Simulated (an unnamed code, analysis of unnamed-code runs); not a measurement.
## Charge state 0 of N3V in C (Fd-3m)

Aim: the structure, spin and electronic states of N3V in C (Fd-3m) with charge 0. The model is a cell of 250 host atoms with 1 site emptied and 3 N put on sites of the host.

Calculated with the unnamed code; plane-wave PAW DFT, PBEsol; relaxation and single points of a defect supercell.

### 1. The structure

The cell holds 249 atoms: 246 C and 3 N. Its edges and angles: a = 12.565 Å, b = 12.565 Å, c = 12.565 Å, α = 60.0°, β = 60.0°, γ = 60.0°. It derives from C (space group Fd-3m). Nearest the centre at fractional (0.450, 0.450, 0.450): N126 at 1.54 Å, N125 at 1.54 Å, C174 at 1.54 Å, N134 at 1.54 Å, C76 at 2.51 Å, C78 at 2.51 Å, C124 at 2.51 Å, C86 at 2.51 Å.

Screening for the image-charge correction: ε∞ = 5.87, ε0 = 5.87, from a response run on this crystal (DFPT, PBEsol) at that run's own cell.

The cell's shortest repeat is 12.6 Å.

The run is spin-polarised, with the moment locked to 1 μB.

### 2. Geometry, PBEsol

Random displacements of about 0.05 Å break the site symmetry at the start, so that the relaxation can reach a distorted minimum if there is one. Forces are taken at the zone centre alone. The electron count is odd, so at least one spin is unpaired; this run locks the moment at 1 μB.

File q0_M1.relax_smeared/input.yaml:

```yaml
crystal:
  lattice:
    - [0.0, 1.7769015, 1.7769015]
    - [1.7769015, 0.0, 1.7769015]
    - [1.7769015, 1.7769015, 0.0]
  atoms:
    - { symbol: C, position: [0.0, 0.0, 0.0] }
    - { symbol: C, position: [0.25, 0.25, 0.25] }
  supercell: [5, 5, 5]
  defects:
    - { vacancy: 125 }
    - { substitution: { at: 124, symbol: "N" } }
    - { substitution: { at: 126, symbol: "N" } }
    - { substitution: { at: 134, symbol: "N" } }
basis:
  ecutwfc: 420
  xc_grid: 2
hamiltonian:
  xc: pbesol
kpoints:
  mp_grid: { grid: [1, 1, 1] }
magnetization:
  spin_polarized: true
  initial_magnetization: 1
  spin_locking: { lock_magnetization: hard }
scf:
  occupations: { method: fermi_dirac, width: 0.01 }
  max_iter: 100
output:
  forces: true
  charged_corrections:
    epsilon: 5.87
    static_epsilon: 5.87
    defect_position: [0.45, 0.45, 0.45]
relax:
  f_tol: 0.01
  max_steps: 80
  random_displacement: { amplitude: 0.05, seed: 7 }
checkpoint:
  write: "../q0_M1.relax_smeared.run"
  compress: false
  write_wavefunctions: true
  write_every: 100000
```

On the command line:

```bash
$ dft run input.yaml --threads 4 --pin off --max-ram 18841MiB --backend cpu --events-out ev --progress --plain --runs-dir out
```

Numbers of over 12 decimals in the logs are rounded to 6 here.

The program printed:

```text
[... repeated set-up lines and file paths are left out, and long positions are rounded to six places ...]
Engine: dft, aarch64-unknown-linux-gnu
Pseudopotentials: kind: paw
Pseudopotential: C, paw, valence charge 4, recommended cutoff 420 eV (normal), C.paw
Pseudopotential: N, paw, valence charge 5, recommended cutoff 420 eV (normal), N.paw
Functional definition: PBEsol
  exchange = pbesol_x
  correlation = pbesol_c
Crystal: 249 atoms, lattice volume = 1402.588 Å³
Basis set: ecut = 420 eV, 27317 PW (Γ), exchange–correlation on 180×180×180 points (8 copies of the dense FFT grid, shifted against one another)
Bands: 749, of which v1, the nominal top of the filled ones, is band 500 counted from 1 (499 counted from 0)
Symmetry: 1 space group operations
k-points: 1
Non-local potential: C, projectors of the file, l = 0: 2, l = 1: 2, l = 2: 1
Non-local potential: N, projectors of the file, l = 0: 2, l = 1: 2, l = 2: 1
PAW form: soft (Blöchl's): semilocal exchange-correlation on the pseudo side does not see the compensation charge
PAW frozen core: C, regenerated for the run's functional, and the local potential with it (the file was generated under x = pbe(κ = 0.804, μ = 0.219515), c = pbe(β = 0.066725))
PAW frozen core: N, regenerated for the run's functional, and the local potential with it (the file was generated under x = pbe(κ = 0.804, μ = 0.219515), c = pbe(β = 0.066725))
PAW one-centre angular grid: C, 110 points (default); XC on 64 Gauss nodes
PAW one-centre angular grid: N, 110 points (default); XC on 64 Gauss nodes
Initial density: superposition of atomic densities (chi_scale 0.1, normalization cell, long waves kept (reshape's long-wave potential 0.47 eV rms))
Starting moments: Σ|m| = 1 μB on 249 of 249 sites
Initial wavefunctions: pseudopotential atomic-orbital guess
Functional: x = pbesol(κ = 0.804, μ = 0.123457), c = pbesol(β = 0.046)
SCF iter   1: F=—  HF=-61862.646997 eV  |F-HF|=—  |Δ(HF+E_count)|=         —  Δρ=7.13e-2 (↑7.12e-2 ↓7.13e-2)  dr2=2.12e2  dr2_m=3.02e-1  M=1.000 μB ∫|m|=1.006 μB  β_m=0.30  ethr=3.10e-3  ⟨swp⟩=6.0  Hψ=6142  notcnv=0  defer=228
preconditioner: auto → Resta (q_TF=auto, 2.578 Å⁻¹)  ε∞=4.3  [insulator: Δε(μ)=0.549 eV  Ē_g=17.197 eV  σ=0.010 eV  W_gap=1.00  n_scr=410 (ndim 8)  ℏωp=31.3 eV  f_vac=0.000  D(μ)=0.00/eV (n_scr^D=0)  ε∞_Penn≈4.3]
spin=Collinear: Resta preconditioning applied to the charge; magnetization (m = ρ↑ − ρ↓) channel mixes plain (no charge-response kernel on spin).
SCF iter   2: F=—  HF=-61830.088220 eV  |F-HF|=—  |Δ(HF+E_count)|=    3.26e1  Δρ=5.16e-2 (↑5.16e-2 ↓5.16e-2)  dr2=1.10e2  dr2_m=1.95e-1  M=1.000 μB ∫|m|=1.017 μB  β_m=0.65  ethr=3.10e-3  ⟨swp⟩=3.0  Hψ=2736  notcnv=0  defer=486
SCF iter   3: F=—  HF=-61792.029710 eV  |F-HF|=—  |Δ(HF+E_count)|=    3.81e1  Δρ=5.09e-3 (↑5.06e-3 ↓5.09e-3)  dr2=1.00e0  dr2_m=8.29e-4  M=1.000 μB ∫|m|=1.101 μB  β_m=0.65  ethr=3.10e-3  ⟨swp⟩=2.5  Hψ=2737  notcnv=0  defer=486
SCF iter   4: F=—  HF=-61792.097165 eV  |F-HF|=—  |Δ(HF+E_count)|=   6.75e-2  Δρ=2.19e-3 (↑2.19e-3 ↓2.19e-3)  dr2=1.23e-1  dr2_m=1.98e-4  M=1.000 μB ∫|m|=1.110 μB  β_m=0.75  ethr=1.01e-4  ⟨swp⟩=3.0  Hψ=2723  notcnv=0  defer=486
SCF iter   5: F=—  HF=-61792.191328 eV  |F-HF|=—  |Δ(HF+E_count)|=   9.42e-2  Δρ=6.28e-4 (↑6.28e-4 ↓6.24e-4)  dr2=1.19e-2  dr2_m=2.31e-5  M=1.000 μB ∫|m|=1.116 μB  β_m=0.77  ethr=1.23e-5  ⟨swp⟩=2.5  Hψ=2023  notcnv=0  defer=486
SCF iter   6: F=—  HF=-61792.198330 eV  |F-HF|=—  |Δ(HF+E_count)|=   7.00e-3  Δρ=1.13e-4 (↑1.07e-4 ↓1.13e-4)  dr2=4.28e-4  dr2_m=2.96e-6  M=1.000 μB ∫|m|=1.118 μB  β_m=0.75  ethr=1.19e-6  ⟨swp⟩=2.0  Hψ=2024  notcnv=0  defer=486
SCF iter   7: F=—  HF=-61792.200969 eV  |F-HF|=—  |Δ(HF+E_count)|=   2.64e-3  Δρ=3.24e-5 (↑3.12e-5 ↓3.24e-5)  dr2=2.93e-5  dr2_m=3.98e-7  M=1.000 μB ∫|m|=1.119 μB  β_m=0.77  ethr=4.29e-8  ⟨swp⟩=3.0  Hψ=2013  notcnv=0  defer=486
SCF iter   8: F=—  HF=-61792.200989 eV  |F-HF|=—  |Δ(HF+E_count)|=   2.05e-5  Δρ=1.03e-5 (↑1.03e-5 ↓1.03e-5)  dr2=3.30e-6  dr2_m=6.07e-8  M=1.000 μB ∫|m|=1.119 μB  β_m=0.76  ethr=2.50e-10  ⟨swp⟩=4.0  Hψ=3961  notcnv=0
SCF iter   9: F=-61792.200991 eV  HF=-61792.200990 eV  |F-HF|=4.33e-8  |Δ(HF+E_count)|=   1.29e-6  Δρ=1.90e-6 (↑1.90e-6 ↓1.86e-6)  dr2=9.53e-8  dr2_m=6.20e-9  M=1.000 μB ∫|m|=1.119 μB  ethr=2.50e-10  ⟨swp⟩=3.0  Hψ=3474  notcnv=0
SCF 1 converged in 9 iterations: F = -61792.200991 eV  dr2 = 9.53e-8
  greatest PAW one-centre occupation: 0.788 electrons in one spin orbital (limit 2), on the N atom at site 133 (counted from 0), in its partial waves of l = 0
relax step   1: F+E_penalty+E_count = -61792.20099054 eV  Δ(F+E_penalty+E_count) = +0.000e0 eV  max|allowed force component| = 3.614e0 eV/Å  Δτ_max = 0.0000 Å  (9 SCF iters, dr2 threshold 2.50e-6 eV, accepted)
[... the SCF cycles and remarks between the steps are left out from here to the last step ...]
relax step   2: F+E_penalty+E_count = -61804.49029255 eV  Δ(F+E_penalty+E_count) = -1.229e1 eV  max|allowed force component| = 1.778e0 eV/Å  Δτ_max = 0.1346 Å  (6 SCF iters, dr2 threshold 1.00e-4 eV, accepted)
relax step   3: F+E_penalty+E_count = -61807.25310614 eV  Δ(F+E_penalty+E_count) = -2.763e0 eV  max|allowed force component| = 1.512e-1 eV/Å  Δτ_max = 0.0520 Å  (5 SCF iters, dr2 threshold 1.00e-4 eV, accepted)
relax step   4: F+E_penalty+E_count = -61807.25802064 eV  Δ(F+E_penalty+E_count) = -4.915e-3 eV  max|allowed force component| = 4.187e-2 eV/Å  Δτ_max = 0.0110 Å  (5 SCF iters, dr2 threshold 1.43e-6 eV, accepted)
relax step   5: F+E_penalty+E_count = -61807.25836880 eV  Δ(F+E_penalty+E_count) = -3.482e-4 eV  max|allowed force component| = 9.190e-3 eV/Å  Δτ_max = 0.0021 Å  (5 SCF iters, dr2 threshold 1.10e-7 eV, accepted)
iter 1 solved again at ethr=1.30e-12 eV; its pass at ethr=3.10e-3 eV (dr2=1.30e-8 eV) is discarded
SCF iter   1: F=—  HF=-61807.258369 eV  |F-HF|=—  |Δ(HF+E_count)|=         —  Δρ=5.29e-7 (↑5.29e-7 ↓5.21e-7)  dr2=1.30e-8  dr2_m=5.64e-11  M=1.000 μB ∫|m|=1.135 μB  β_m=0.30  ethr=1.30e-12  ⟨swp⟩=2.0  Hψ=4507  notcnv=0  defer=486
SCF iter   2: F=-61807.258369 eV  HF=-61807.258369 eV  |F-HF|=1.53e-9  |Δ(HF+E_count)|=  2.55e-10  Δρ=3.98e-7 (↑3.98e-7 ↓3.95e-7)  dr2=7.53e-9  dr2_m=3.08e-11  M=1.000 μB ∫|m|=1.135 μB  ethr=1.30e-12  ⟨swp⟩=2.0  Hψ=1569  notcnv=0
SCF 6 converged in 2 iterations: F = -61807.258369 eV  dr2 = 7.53e-9
relax step   6: F+E_penalty+E_count = -61807.25836880 eV  Δ(F+E_penalty+E_count) = -1.506e-9 eV  max|allowed force component| = 9.174e-3 eV/Å  Δτ_max = 0.0000 Å  (2 SCF iters, accepted)
NSCF: frozen V_eff on 1 k-points
the band table was solved once a step of the walk had ended and its energy, with any forces and stress, was formed, with the checks that follow a solve (6313 applications of the Hamiltonian). They found nothing against the state; [...]
SCF converged after 2 iterations
Magnetization: 1.0000 μB (500.0000 up, 499.0000 down)
Absolute magnetization: 1.1352 μB (∫|ρ↑−ρ↓|, with the PAW one-centre terms)
Spin contamination: 0.0028 ħ² per cell (⟨S²⟩ above its minimum at these occupations)
Per-site moments (μB) at R_I (Å): [(9.050113017519897e-5, 0.634690), (-1.6476574752652213e-5, 0.634690), (0.000114469, 0.634652), [... 246 left out ...]
Free energy (F): -61807.258369 eV
Harris-Foulkes:  -61807.258369 eV  (|F-HF|=1.53e-9)
Internal energy: -61807.258369 eV  (E = F + TS)
E sigma→0 (E₀):  -61807.258369 eV
Fermi energy:    15.088240 (↑ 15.950275, ↓ 14.711126) eV
--- Per-component energies (eV) ---
  E_band       = 4329.758506
  E_kinetic    = 23124.472926
  E_local      = -15532.475164  (includes V_loc(G=0)·N_el)
  E_nonlocal   = 6712.884115
  E_hartree    = 3414.495034
  E_xc         = -12093.049221
  E_vxc        = -15064.990790  (∫ρ·V_xc dr)
  E_paw        = -23829.995220  (= ΣΔE_a)
  E_vpaw       = -1739.124474  (= ΣTr[D̂ρ^β])
  E_aug_tail   = 0.002433  (compensation charges beyond the density's cutoff)
  E_ewald      = -43608.868293
  E_core_change = 5.275021  (= ΣΔE_core)
  E_smearing   = -0.000000  (= −TS)
  E_closure    = -0.000000  (closes the sum)
  Σ components = -61807.258369   (vs F -61807.258369, Δ=0.00e0)
--- Forces (eV/Å), atoms counted from 1 ---
  atom   1  C     -0.00027207    -0.00001371    -0.00022232
  atom   2  C      0.00004484     0.00002937     0.00012914
  [... 73 atoms left out ...]
  atom  76  C      0.00005683    -0.00424566    -0.00554170
  [... 1 atom left out ...]
  atom  78  C      0.00361236     0.00001693    -0.00497913
  [... 7 atoms left out ...]
  atom  86  C      0.00151780    -0.00381579     0.00042022
  [... 37 atoms left out ...]
  atom 124  C     -0.00081922     0.00215985    -0.00046120
  atom 125  N     -0.00124502     0.00781940     0.00917385
  atom 126  N     -0.00765056     0.00420457     0.00561064
  atom 127  C     -0.00256535    -0.00030231    -0.00152204
  [... 6 atoms left out ...]
  atom 134  N     -0.00778429     0.00737996     0.00253674
  [... 30 atoms left out ...]
  atom 165  C      0.00135283    -0.00085556    -0.00059046
  [... 8 atoms left out ...]
  atom 174  C     -0.00832940     0.00676224     0.00641526
  [... 75 atoms left out ...]
  max |Σ_I F_I| component: 4.06e-5 eV/Å
--- Band table (eV) ---
  k-point 0 ↑: bands = ["-8.3428", "-7.5026", "-7.4080", "-7.4079", [... 741 left out ...] "24.2583", "24.2584", "24.2584", "24.2652"]
  k-point 0 ↓: bands = ["-8.3373", "-7.4939", "-7.4023", "-7.4021", [... 741 left out ...] "24.2586", "24.2596", "24.2596", "24.2680"]
--- Relaxed structure (6 steps of the walk, 6 accepted, 0 SCFs on fresh bases) ---
  F+E_penalty+E_count = -61807.25836880 eV   max|allowed force component| = 9.174e-3 eV/Å
  atoms:
    - { symbol: C, position: [7.94217881608608e-5, 5.089260241698568e-5, 0.000181] }
    - { symbol: C, position: [0.050049, 0.050056, 0.050186] }
    [... 73 atoms left out ...]
    - { symbol: C, position: [0.254307, 0.447700, 0.447827] }
    [... 1 atom left out ...]
    - { symbol: C, position: [0.254308, 0.447702, 0.650659] }
    [... 7 atoms left out ...]
    - { symbol: C, position: [0.254300, 0.650539, 0.447831] }
    [... 37 atoms left out ...]
    - { symbol: C, position: [0.448205, 0.447786, 0.252816] }
    - { symbol: N, position: [0.397605, 0.395568, 0.395707] }
    - { symbol: N, position: [0.397611, 0.395584, 0.611591] }
    - { symbol: C, position: [0.448209, 0.447791, 0.651683] }
    [... 6 atoms left out ...]
    - { symbol: N, position: [0.397604, 0.611471, 0.395709] }
    [... 30 atoms left out ...]
    - { symbol: C, position: [0.648697, 0.251592, 0.450100] }
    [... 8 atoms left out ...]
    - { symbol: C, position: [0.613281, 0.395653, 0.395781] }
    [... 75 atoms left out ...]
```

It took 6.7 min on 4 threads of Arm Neoverse V1, shared host; peak memory 6 GiB.

Relaxation path:

| step | energy less that of the first step (eV) | largest force component (eV/Å) |
| --- | --- | --- |
| 1 | 0.0000 | 3.6142 |
| 2 | -12.2893 | 1.7777 |
| 3 | -15.0521 | 0.1512 |
| 4 | -15.0570 | 0.0419 |
| 5 | -15.0574 | 0.0092 |
| 6 | -15.0574 | 0.0092 |

The atoms that moved most (Å, from the sites as typed, ahead of the random displacement, the mean shift of all atoms taken out):

| atom | dx | dy | dz | length |
| --- | --- | --- | --- | --- |
| C174 | -0.078 | 0.078 | 0.078 | 0.135 |
| N125 | -0.079 | -0.062 | -0.062 | 0.118 |
| N134 | 0.062 | -0.062 | 0.079 | 0.118 |
| N126 | 0.062 | 0.079 | -0.062 | 0.118 |
| C78 | -0.016 | 0.042 | 0.017 | 0.048 |
| C76 | -0.042 | 0.017 | 0.017 | 0.048 |
| C86 | -0.016 | 0.016 | 0.042 | 0.048 |
| C87 | -0.026 | 0.021 | 0.021 | 0.040 |

The largest force component ends at 0.0092 eV/Å, within the tolerance of 0.01 eV/Å. The energy fell by 15.06 eV, counted from the randomly displaced start.

The atoms nearest to the centre after the run:

| atom | distance (Å) |
| --- | --- |
| N125 | 1.653 |
| N134 | 1.657 |
| N126 | 1.658 |
| C174 | 1.675 |
| C76 | 2.487 |
| C86 | 2.490 |
| C78 | 2.490 |
| C173 | 2.494 |
| C165 | 2.495 |
| C175 | 2.497 |
| C124 | 2.503 |
| C116 | 2.504 |
| C133 | 2.505 |
| C118 | 2.507 |
| C135 | 2.508 |
| C127 | 2.509 |

[end of part 1 of 2]

[Logs are printed without paths, hosts, clocks, repeated set-up lines and the standing remarks that a program may print on its own settings, such as how far it seeks lower states.]

[Hosts, paths, dates, database ids (printed as entryN), source tags and the programs' standing remarks are cut or masked in the printed files.]

[A defect's name tells the site on which it was built; relaxed atoms can leave that site.]

[For some hosts the program warned that the k-mesh of the response run may be too coarse for force constants and the static dielectric constant; such warnings are not shown here.]
